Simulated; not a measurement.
# Hf_Al in AlN (P6_3mc), charge −1

How does the lattice of AlN (P6_3mc) respond to Hf_Al at charge −1, and which states lie at the filling edge? The model is a cell of 72 host atoms with 1 Al taken out and 1 Hf put in.

Calculated with an electronic-structure code; plane-wave PAW DFT, r2SCAN; relaxation and single points of a defect supercell at fixed charge in a uniform background.

## (1) The structure

The cell holds 72 atoms: 35 Al, 36 N and 1 Hf. Its edges and angles: a = 9.320 Å, b = 9.320 Å, c = 9.956 Å, α = 90.0°, β = 90.0°, γ = 120.0°. It derives from AlN (space group P6_3mc). Nearest the centre at fractional (0.444, 0.556, 0.500): Hf34 at 0.00 Å, N11 at 1.89 Å, N43 at 1.89 Å, N35 at 1.89 Å, N40 at 1.90 Å, Al9 at 3.07 Å, Al13 at 3.07 Å, Al41 at 3.07 Å. The cell carries charge −1.

Coordinates:

```xyz
72
Lattice="9.3196 0.0000 0.0000 -4.6598 8.0710 0.0000 0.0000 0.0000 9.9565" Properties=species:S:1:pos:R:3 pbc="T T T"
Al    1.5533    0.8968    2.4852
Al    0.0000    1.7936    4.9743
N     1.5533    0.8968    4.3848
N     0.0000    1.7936    1.8957
Al    1.5533    0.8968    7.4634
Al    0.0000    1.7936    9.9525
N     1.5533    0.8968    9.3631
N     0.0000    1.7936    6.8739
Al    0.0000    3.5871    2.4852
Al   -1.5533    4.4839    4.9743
N     0.0000    3.5871    4.3848
N    -1.5533    4.4839    1.8957
Al    0.0000    3.5871    7.4634
Al   -1.5533    4.4839    9.9525
N     0.0000    3.5871    9.3631
N    -1.5533    4.4839    6.8739
Al   -1.5533    6.2774    2.4852
Al   -3.1065    7.1742    4.9743
N    -1.5533    6.2774    4.3848
N    -3.1065    7.1742    1.8957
Al   -1.5533    6.2774    7.4634
Al   -3.1065    7.1742    9.9525
N    -1.5533    6.2774    9.3631
N    -3.1065    7.1742    6.8739
Al    4.6598    0.8968    2.4852
Al    3.1065    1.7936    4.9743
N     4.6598    0.8968    4.3848
N     3.1065    1.7936    1.8957
Al    4.6598    0.8968    7.4634
Al    3.1065    1.7936    9.9525
N     4.6598    0.8968    9.3631
N     3.1065    1.7936    6.8739
Al    3.1065    3.5871    2.4852
Hf    1.5533    4.4839    4.9743
N     3.1065    3.5871    4.3848
N     1.5533    4.4839    1.8957
Al    3.1065    3.5871    7.4634
Al    1.5533    4.4839    9.9525
N     3.1065    3.5871    9.3631
N     1.5533    4.4839    6.8739
Al    1.5533    6.2774    2.4852
Al    0.0000    7.1742    4.9743
N     1.5533    6.2774    4.3848
N     0.0000    7.1742    1.8957
Al    1.5533    6.2774    7.4634
Al    0.0000    7.1742    9.9525
N     1.5533    6.2774    9.3631
N     0.0000    7.1742    6.8739
Al    7.7663    0.8968    2.4852
Al    6.2130    1.7936    4.9743
N     7.7663    0.8968    4.3848
N     6.2130    1.7936    1.8957
Al    7.7663    0.8968    7.4634
Al    6.2130    1.7936    9.9525
N     7.7663    0.8968    9.3631
N     6.2130    1.7936    6.8739
Al    6.2130    3.5871    2.4852
Al    4.6598    4.4839    4.9743
N     6.2130    3.5871    4.3848
N     4.6598    4.4839    1.8957
Al    6.2130    3.5871    7.4634
Al    4.6598    4.4839    9.9525
N     6.2130    3.5871    9.3631
N     4.6598    4.4839    6.8739
Al    4.6598    6.2774    2.4852
Al    3.1065    7.1742    4.9743
N     4.6598    6.2774    4.3848
N     3.1065    7.1742    1.8957
Al    4.6598    6.2774    7.4634
Al    3.1065    7.1742    9.9525
N     4.6598    6.2774    9.3631
N     3.1065    7.1742    6.8739
```

Screening for the image-charge correction: ε∞ = (4.49, 4.49, 4.72), ε0 = (8.15, 8.15, 9.65), computed on the host (DFPT, PBEsol, on the r2SCAN cell), and a cell off the functional's own equilibrium shifts the ionic part.

The cell's shortest repeat is 9.3 Å.

## (2) Relaxation, r2SCAN

Random displacements of about 0.05 Å break the site symmetry at the start, so that the relaxation can reach a distorted minimum if there is one. Forces are taken at one point at (¼, ¼, ¼). The cell holds 1 electron more than the neutral one, with a uniform background that keeps it neutral on the whole.

qm1.relax/input.yaml reads:

```yaml
crystal:
  lattice:
    - [9.31956554, 9.0e-08, 0.0]
    - [-4.65978284, 8.07098046, 0.0]
    - [0.0, 0.0, 9.95647772]
  atoms:
    - { symbol: Al, position: [0.22222222, 0.11111111, 0.24960167] }
    - { symbol: Al, position: [0.11111111, 0.22222222, 0.49960167] }
    - { symbol: "N", position: [0.22222222, 0.11111111, 0.44039833] }
    - { symbol: "N", position: [0.11111111, 0.22222222, 0.19039833] }
    - { symbol: Al, position: [0.22222222, 0.11111111, 0.74960167] }
    - { symbol: Al, position: [0.11111111, 0.22222222, 0.99960167] }
    - { symbol: "N", position: [0.22222222, 0.11111111, 0.94039833] }
    - { symbol: "N", position: [0.11111111, 0.22222222, 0.69039833] }
    - { symbol: Al, position: [0.22222222, 0.44444444, 0.24960167] }
    - { symbol: Al, position: [0.11111111, 0.55555556, 0.49960167] }
    - { symbol: "N", position: [0.22222222, 0.44444444, 0.44039833] }
    - { symbol: "N", position: [0.11111111, 0.55555556, 0.19039833] }
    - { symbol: Al, position: [0.22222222, 0.44444444, 0.74960167] }
    - { symbol: Al, position: [0.11111111, 0.55555556, 0.99960167] }
    - { symbol: "N", position: [0.22222222, 0.44444444, 0.94039833] }
    - { symbol: "N", position: [0.11111111, 0.55555556, 0.69039833] }
    - { symbol: Al, position: [0.22222222, 0.77777778, 0.24960167] }
    - { symbol: Al, position: [0.11111111, 0.88888889, 0.49960167] }
    - { symbol: "N", position: [0.22222222, 0.77777778, 0.44039833] }
    - { symbol: "N", position: [0.11111111, 0.88888889, 0.19039833] }
    - { symbol: Al, position: [0.22222222, 0.77777778, 0.74960167] }
    - { symbol: Al, position: [0.11111111, 0.88888889, 0.99960167] }
    - { symbol: "N", position: [0.22222222, 0.77777778, 0.94039833] }
    - { symbol: "N", position: [0.11111111, 0.88888889, 0.69039833] }
    - { symbol: Al, position: [0.55555556, 0.11111111, 0.24960167] }
    - { symbol: Al, position: [0.44444444, 0.22222222, 0.49960167] }
    - { symbol: "N", position: [0.55555556, 0.11111111, 0.44039833] }
    - { symbol: "N", position: [0.44444444, 0.22222222, 0.19039833] }
    - { symbol: Al, position: [0.55555556, 0.11111111, 0.74960167] }
    - { symbol: Al, position: [0.44444444, 0.22222222, 0.99960167] }
    - { symbol: "N", position: [0.55555556, 0.11111111, 0.94039833] }
    - { symbol: "N", position: [0.44444444, 0.22222222, 0.69039833] }
    - { symbol: Al, position: [0.55555556, 0.44444444, 0.24960167] }
    - { symbol: Hf, position: [0.44444444, 0.55555556, 0.49960167] }
    - { symbol: "N", position: [0.55555556, 0.44444444, 0.44039833] }
    - { symbol: "N", position: [0.44444444, 0.55555556, 0.19039833] }
    - { symbol: Al, position: [0.55555556, 0.44444444, 0.74960167] }
    - { symbol: Al, position: [0.44444444, 0.55555556, 0.99960167] }
    - { symbol: "N", position: [0.55555556, 0.44444444, 0.94039833] }
    - { symbol: "N", position: [0.44444444, 0.55555556, 0.69039833] }
    - { symbol: Al, position: [0.55555556, 0.77777778, 0.24960167] }
    - { symbol: Al, position: [0.44444444, 0.88888889, 0.49960167] }
    - { symbol: "N", position: [0.55555556, 0.77777778, 0.44039833] }
    - { symbol: "N", position: [0.44444444, 0.88888889, 0.19039833] }
    - { symbol: Al, position: [0.55555556, 0.77777778, 0.74960167] }
    - { symbol: Al, position: [0.44444444, 0.88888889, 0.99960167] }
    - { symbol: "N", position: [0.55555556, 0.77777778, 0.94039833] }
    - { symbol: "N", position: [0.44444444, 0.88888889, 0.69039833] }
    - { symbol: Al, position: [0.88888889, 0.11111111, 0.24960167] }
    - { symbol: Al, position: [0.77777778, 0.22222222, 0.49960167] }
    - { symbol: "N", position: [0.88888889, 0.11111111, 0.44039833] }
    - { symbol: "N", position: [0.77777778, 0.22222222, 0.19039833] }
    - { symbol: Al, position: [0.88888889, 0.11111111, 0.74960167] }
    - { symbol: Al, position: [0.77777778, 0.22222222, 0.99960167] }
    - { symbol: "N", position: [0.88888889, 0.11111111, 0.94039833] }
    - { symbol: "N", position: [0.77777778, 0.22222222, 0.69039833] }
    - { symbol: Al, position: [0.88888889, 0.44444444, 0.24960167] }
    - { symbol: Al, position: [0.77777778, 0.55555556, 0.49960167] }
    - { symbol: "N", position: [0.88888889, 0.44444444, 0.44039833] }
    - { symbol: "N", position: [0.77777778, 0.55555556, 0.19039833] }
    - { symbol: Al, position: [0.88888889, 0.44444444, 0.74960167] }
    - { symbol: Al, position: [0.77777778, 0.55555556, 0.99960167] }
    - { symbol: "N", position: [0.88888889, 0.44444444, 0.94039833] }
    - { symbol: "N", position: [0.77777778, 0.55555556, 0.69039833] }
    - { symbol: Al, position: [0.88888889, 0.77777778, 0.24960167] }
    - { symbol: Al, position: [0.77777778, 0.88888889, 0.49960167] }
    - { symbol: "N", position: [0.88888889, 0.77777778, 0.44039833] }
    - { symbol: "N", position: [0.77777778, 0.88888889, 0.19039833] }
    - { symbol: Al, position: [0.88888889, 0.77777778, 0.74960167] }
    - { symbol: Al, position: [0.77777778, 0.88888889, 0.99960167] }
    - { symbol: "N", position: [0.88888889, 0.77777778, 0.94039833] }
    - { symbol: "N", position: [0.77777778, 0.88888889, 0.69039833] }
  host:
    repeats: [3, 3, 2]
    atoms:
      - { symbol: Al, position: [0.66666667, 0.33333333, 0.49920333] }
      - { symbol: Al, position: [0.33333333, 0.66666667, 0.99920333] }
      - { symbol: "N", position: [0.66666667, 0.33333333, 0.88079667] }
      - { symbol: "N", position: [0.33333333, 0.66666667, 0.38079667] }
total_charge: -1
basis:
  ecutwfc: 500
  xc_grid: 2
hamiltonian:
  xc: r2scan
  pseudopotentials: { kind: paw, paw: { folder: soft_1 } }
kpoints:
  mp_grid: { grid: [1, 1, 1], shift: [0.25, 0.25, 0.25] }
scf:
  occupations: { method: fixed }
  max_iter: 80
output:
  forces: true
  charged_corrections:
    epsilon: [4.49, 4.49, 4.72]
    static_epsilon: [8.15, 8.15, 9.65]
    defect_position: [0.444444, 0.555556, 0.499602]
relax:
  f_tol: 0.02
  max_steps: 80
  random_displacement: { amplitude: 0.05, seed: 5717 }
checkpoint:
  write: "../qm1.relax.run"
  compress: false
  write_wavefunctions: true
  write_every: 100000
```

Launch:

```sh
$ dft run input.yaml --threads 4 --pin off --max-ram 7536MiB --backend cpu --events-out ev --progress --plain --runs-dir out
```

Numbers of over 12 decimals in the logs are rounded to 6 here.

What it wrote:

```text
[... repeated set-up lines and file paths are left out, and long positions are rounded to six places ...]
Engine: dft, aarch64-unknown-linux-gnu
Pseudopotentials: kind: paw
Pseudopotential: Al, paw, valence charge 3, recommended cutoff 500 eV (meta_gga), soft_1/Al.paw
Pseudopotential: N, paw, valence charge 5, recommended cutoff 500 eV (meta_gga), soft_1/N.paw
Pseudopotential: Hf, paw, valence charge 26, recommended cutoff 500 eV (meta_gga), soft_1/Hf.paw
Functional definition: r2SCAN
  parameter k0 = 0.174
  parameter k1 = 0.065
  parameter a1 = 4.9479
  exchange = r2scan_x(k0 = k0, k1 = k1, a1 = a1)
  correlation = r2scan_c
Crystal: 72 atoms, lattice volume = 748.907 Å³
Basis set: ecut = 500 eV, 18913 PW (Γ), exchange–correlation on 144×144×150 points (8 copies of the dense FFT grid, shifted against one another)
Bands: 228, of which v1, the nominal top of the filled ones, is band 156 counted from 1 (155 counted from 0)
Symmetry: 1 space group operations
k-points: 1
Non-local potential: Al, projectors of the file, l = 0: 2, l = 1: 2, l = 2: 1
Non-local potential: N, projectors of the file, l = 0: 2, l = 1: 2, l = 2: 1
Non-local potential: Hf, projectors of the file, l = 0: 3, l = 1: 2, l = 2: 2, l = 3: 3
PAW form: soft (Blöchl's): semilocal exchange-correlation on the pseudo side does not see the compensation charge
PAW frozen core: Al, regenerated for the run's functional (the file was generated under x = pbe(κ = 0.804, μ = 0.219515), c = pbe(β = 0.066725))
PAW frozen core: N, regenerated for the run's functional (the file was generated under x = pbe(κ = 0.804, μ = 0.219515), c = pbe(β = 0.066725))
PAW frozen core: Hf, regenerated for the run's functional (the file was generated under x = pbe(κ = 0.804, μ = 0.219515), c = pbe(β = 0.066725))
PAW one-centre angular grid: Al, 302 points (default); XC on 160 Gauss nodes
PAW one-centre angular grid: N, 302 points (default); XC on 160 Gauss nodes
PAW one-centre angular grid: Hf, 974 points (default); XC on 224 Gauss nodes
Initial density: superposition of atomic densities (chi_scale 0.1, normalization cell, long waves kept (reshape's long-wave potential 0.63 eV rms))
Initial wavefunctions: pseudopotential atomic-orbital guess
Functional: x = r2scan, c = r2scan; τ floored in thin density (d = 2e-4 eV/Å³)
SCF iter   1: F=—  HF=-48651.309769 eV  |F-HF|=—  |Δ(HF+E_count)|=         —  Δρ=1.36e-1  dr2=2.21e2  dr2_τ=2.08e1  ethr=3.10e-3  ⟨swp⟩=4.0  Hψ=765  notcnv=0  defer=68
preconditioner: auto → Resta (q_TF=auto, 2.358 Å⁻¹)  ε∞=3.4  [insulator: Δε(μ)=0.052 eV  Ē_g=14.811 eV  n_scr=162 (ndim 8)  ℏωp=23.1 eV  f_vac=0.000  ε∞_Penn≈3.4]
SCF iter   2: F=—  HF=-48597.786003 eV  |F-HF|=—  |Δ(HF+E_count)|=    5.35e1  Δρ=4.73e-2  dr2=1.41e1  dr2_τ=4.84e0  ethr=3.10e-3  ⟨swp⟩=4.0  Hψ=525  notcnv=0  defer=67
SCF iter   3: F=—  HF=-48600.562582 eV  |F-HF|=—  |Δ(HF+E_count)|=    2.78e0  Δρ=2.72e-2  dr2=3.64e0  dr2_τ=3.42e-1  ethr=3.10e-3  ⟨swp⟩=5.0  Hψ=419  notcnv=0  defer=66
SCF iter   4: F=—  HF=-48600.483408 eV  |F-HF|=—  |Δ(HF+E_count)|=   7.92e-2  Δρ=1.24e-2  dr2=8.38e-1  dr2_τ=7.38e-2  ethr=1.17e-3  ⟨swp⟩=2.0  Hψ=399  notcnv=0  defer=69
SCF iter   5: F=—  HF=-48600.482595 eV  |F-HF|=—  |Δ(HF+E_count)|=   8.13e-4  Δρ=2.93e-3  dr2=6.52e-2  dr2_τ=7.62e-3  ethr=2.69e-4  ⟨swp⟩=3.0  Hψ=284  notcnv=0  defer=70
SCF iter   6: F=—  HF=-48600.482484 eV  |F-HF|=—  |Δ(HF+E_count)|=   1.11e-4  Δρ=1.03e-3  dr2=6.34e-3  dr2_τ=7.72e-4  ethr=2.09e-5  ⟨swp⟩=3.0  Hψ=322  notcnv=0  defer=70
SCF iter   7: F=—  HF=-48600.482583 eV  |F-HF|=—  |Δ(HF+E_count)|=   9.93e-5  Δρ=3.50e-4  dr2=1.35e-3  dr2_τ=8.46e-5  ethr=2.03e-6  ⟨swp⟩=2.0  Hψ=386  notcnv=0  defer=70
SCF iter   8: F=—  HF=-48600.482751 eV  |F-HF|=—  |Δ(HF+E_count)|=   1.68e-4  Δρ=1.42e-4  dr2=1.57e-4  dr2_τ=1.42e-5  ethr=4.32e-7  ⟨swp⟩=2.0  Hψ=319  notcnv=0  defer=70
SCF iter   9: F=—  HF=-48600.482798 eV  |F-HF|=—  |Δ(HF+E_count)|=   4.71e-5  Δρ=6.04e-5  dr2=4.37e-5  dr2_τ=4.15e-6  ethr=5.04e-8  ⟨swp⟩=3.0  Hψ=320  notcnv=0  defer=70
SCF iter  10: F=-48600.482792 eV  HF=-48600.482793 eV  |F-HF|=8.91e-7  |Δ(HF+E_count)|=   5.10e-6  Δρ=1.62e-5  dr2=2.10e-6  dr2_τ=3.48e-7  ethr=3.21e-9  ⟨swp⟩=3.0  Hψ=673  notcnv=0
SCF 1 converged in 10 iterations: F = -48600.482792 eV  dr2 = 2.10e-6
  greatest PAW one-centre occupation: 0.998 electrons in one spin orbital (limit 2), on the Hf atom at site 33 (counted from 0), in its partial waves of l = 3
relax step   1: F+E_penalty+E_count = -48600.48279206 eV  Δ(F+E_penalty+E_count) = +0.000e0 eV  max|allowed force component| = 5.129e0 eV/Å  Δτ_max = 0.0000 Å  (10 SCF iters, dr2 threshold 1.00e-5 eV, accepted)
[...]
relax step   2: F+E_penalty+E_count = -48603.36388851 eV  Δ(F+E_penalty+E_count) = -2.881e0 eV  max|allowed force component| = 1.674e0 eV/Å  Δτ_max = 0.1451 Å  (7 SCF iters, dr2 threshold 1.00e-4 eV, accepted)
relax step   3: F+E_penalty+E_count = -48604.21327212 eV  Δ(F+E_penalty+E_count) = -8.494e-1 eV  max|allowed force component| = 1.741e0 eV/Å  Δτ_max = 0.2000 Å  (7 SCF iters, dr2 threshold 1.00e-4 eV, accepted)
[...]
relax step   7: F+E_penalty+E_count = -48604.77518713 eV  Δ(F+E_penalty+E_count) = -1.249e-1 eV  max|allowed force component| = 4.107e-1 eV/Å  Δτ_max = 0.0662 Å  (9 SCF iters, accepted)
relax step   8: F+E_penalty+E_count = -48604.80335002 eV  Δ(F+E_penalty+E_count) = -2.816e-2 eV  max|allowed force component| = 5.689e-1 eV/Å  Δτ_max = 0.0532 Å  (6 SCF iters, dr2 threshold 6.63e-5 eV, accepted)
relax step   9: F+E_penalty+E_count = -48604.76739637 eV  Δ(F+E_penalty+E_count) = +3.595e-2 eV  max|allowed force component| = 9.847e-1 eV/Å  Δτ_max = 0.0839 Å  (6 SCF iters, dr2 threshold 1.00e-4 eV, rejected (line search))
relax step  10: F+E_penalty+E_count = -48604.82765744 eV  Δ(F+E_penalty+E_count) = -2.431e-2 eV  max|allowed force component| = 6.936e-2 eV/Å  Δτ_max = 0.0362 Å  (9 SCF iters, accepted)
relax step  11: F+E_penalty+E_count = -48604.82961145 eV  Δ(F+E_penalty+E_count) = -1.954e-3 eV  max|allowed force component| = 2.830e-2 eV/Å  Δτ_max = 0.0070 Å  (7 SCF iters, accepted)
[...]
relax step  12: F+E_penalty+E_count = -48604.82995955 eV  Δ(F+E_penalty+E_count) = -3.481e-4 eV  max|allowed force component| = 1.828e-2 eV/Å  Δτ_max = 0.0022 Å  (6 SCF iters, accepted)
NSCF: frozen V_eff on 1 k-points
the band table was solved once a step of the walk had ended and its energy, with any forces and stress, was formed, with the checks that follow a solve (1189 applications of the Hamiltonian). They found nothing against the state; [...]
iter 1 solved again at ethr=6.60e-12 eV; its pass at ethr=3.10e-3 eV (dr2=2.06e-8 eV) is discarded
SCF iter   1: F=—  HF=-48604.829960 eV  |F-HF|=—  |Δ(HF+E_count)|=         —  Δρ=1.89e-6  dr2=2.06e-8  dr2_τ=1.45e-9  ethr=6.60e-12  ⟨swp⟩=2.0  Hψ=640  notcnv=0
SCF iter   2: F=-48604.829960 eV  HF=-48604.829960 eV  |F-HF|=5.85e-9  |Δ(HF+E_count)|=   8.97e-9  Δρ=1.15e-6  dr2=7.96e-9  dr2_τ=2.74e-10  ethr=6.59e-12  ⟨swp⟩=3.0  Hψ=544  notcnv=0
SCF 13 converged in 2 iterations: F = -48604.829960 eV  dr2 = 7.96e-9
NSCF: frozen V_eff on 1 k-points
the band table was solved once a step of the walk had ended and its energy, with any forces and stress, was formed, with the checks that follow a solve (798 applications of the Hamiltonian). They found nothing against the state; [...]
SCF converged after 2 iterations
Free energy (F): -48604.829960 eV
Harris-Foulkes:  -48604.829960 eV  (|F-HF|=5.85e-9)
Internal energy: -48604.829960 eV  (E = F + TS)
E sigma→0 (E₀):  -48604.829960 eV
Fermi energy:    11.499438 eV
--- Per-component energies (eV) ---
  E_band       = 279.809667
  E_kinetic    = 6097.234859
  E_local      = -17865.311502  (includes V_loc(G=0)·N_el)
  E_nonlocal   = 1625.033685
  E_hartree    = 7826.997220
  E_xc         = -3698.698278
  E_vxc        = -4514.570172  (∫ρ·V_xc dr)
  E_paw        = -29031.431108  (= ΣΔE_a)
  E_vpaw       = -956.677270  (= ΣTr[D̂ρ^β])
  E_aug_tail   = 0.000409  (compensation charges beyond the density's cutoff)
  E_vtau       = 240.104031  (kinetic-family band-sum trace: ∫τ·v_τ [+ j·A + Jᵃ·Aᵃ] dr)
  E_ewald      = -13555.808682
  E_core_change = -2.846562  (= ΣΔE_core)
  E_smearing   = -0.000000  (= −TS)
  E_closure    = 0.000000  (closes the sum)
  E_deformation_potential = -17.670943  (in the stress; not in F)
  Σ components = -48604.829960   (vs F -48604.829960, Δ=0.00e0)
--- Forces (eV/Å), atoms counted from 1 ---
  atom   1  Al    -0.00007116    -0.00002997     0.00289155
  atom   2  Al    -0.00304127     0.00286729    -0.00175514
  [... 6 atoms left out ...]
  atom   9  Al     0.00037207    -0.00003794     0.00242899
  [... 1 atom left out ...]
  atom  11  N     -0.00085204    -0.00506729    -0.00118936
  [... 1 atom left out ...]
  atom  13  Al    -0.00056025     0.00075825    -0.00335996
  [... 20 atoms left out ...]
  atom  34  Hf    -0.00870026     0.00156523    -0.00472636
  atom  35  N      0.00347462    -0.00972602     0.00024578
  [... 1 atom left out ...]
  atom  37  Al    -0.00021329     0.00463475    -0.00567696
  [... 2 atoms left out ...]
  atom  40  N      0.00168678     0.00066781     0.00461546
  atom  41  Al    -0.00073822     0.00141588    -0.00363202
  [... 1 atom left out ...]
  atom  43  N      0.00595185    -0.00393332     0.01844910
  [... 1 atom left out ...]
  atom  45  Al    -0.00514275     0.00622146     0.00880725
  [... 27 atoms left out ...]
  max |Σ_I F_I| component: 1.16e-2 eV/Å
--- Charged-cell corrections in eV (Makov–Payne, q = -1.000 e, ε = [8.150, 8.150, 9.650]) ---
  F (periodic)     = -48604.829960  (uncorrected; the corrections below are reported, never added to it)
  E_corr1          = +0.262777  (monopole, q²α_M/2ε̄L, of the cell on which ε is isotropic)
  F Makov-Payne    = -48604.567182  (F + E_corr1; no measured alignment; for a localised charge, not one spread in a band: unchecked)
  no potential alignment in this run, which stands beside a crystal: run the host's input off dft write-host-input, and read the two finished runs by dft place-levels (neither reads a slab, a wire or a sheet, whose cell leaves a vacuum)
--- Band table (eV) ---
  k-point 0: bands = ["-53.4502", "-21.8506", "-21.8110", "-21.3799", [... 220 left out ...] "18.1687", "18.2047", "18.3475", "18.4421"]
--- Relaxed structure (12 steps of the walk, 10 accepted, 0 SCFs on fresh bases) ---
  F+E_penalty+E_count = -48604.82995955 eV   max|allowed force component| = 1.828e-2 eV/Å
  atoms:
    - { symbol: Al, position: [0.223002, 0.110494, 0.250574] }
    - { symbol: Al, position: [0.103087, 0.216037, 0.500912] }
    [... 6 atoms left out ...]
    - { symbol: Al, position: [0.216380, 0.441007, 0.251253] }
    [... 1 atom left out ...]
    - { symbol: N, position: [0.200835, 0.433619, 0.439409] }
    [... 1 atom left out ...]
    - { symbol: Al, position: [0.218384, 0.441824, 0.754505] }
    [... 20 atoms left out ...]
    - { symbol: Hf, position: [0.465557, 0.565687, 0.493685] }
    - { symbol: N, position: [0.557743, 0.424848, 0.423669] }
    [... 1 atom left out ...]
    - { symbol: Al, position: [0.560471, 0.447658, 0.753218] }
    [... 2 atoms left out ...]
    - { symbol: N, position: [0.439317, 0.551781, 0.706208] }
    - { symbol: Al, position: [0.557596, 0.783703, 0.239361] }
    [... 1 atom left out ...]
    - { symbol: N, position: [0.558045, 0.799270, 0.423699] }
    [... 1 atom left out ...]
    - { symbol: Al, position: [0.560933, 0.777790, 0.752574] }
    [... 27 atoms left out ...]
```

Elapsed: 3.1 min, on 4 threads of Arm Neoverse V1, shared host; peak memory 1.7 GiB.

(Continued in part 2 of 2.)

[Logs are printed without paths, hosts, clocks, repeated set-up lines and the standing remarks that a program may print on its own settings, such as how far it seeks lower states.]

[Hosts, paths, dates, database ids (printed as entryN), source tags and the programs' standing remarks are cut or masked in the printed files.]

[A defect's name tells the site on which it was built; relaxed atoms can leave that site.]

[For some hosts the program warned that the k-mesh of the response run may be too coarse for force constants and the static dielectric constant; such warnings are not shown here.]
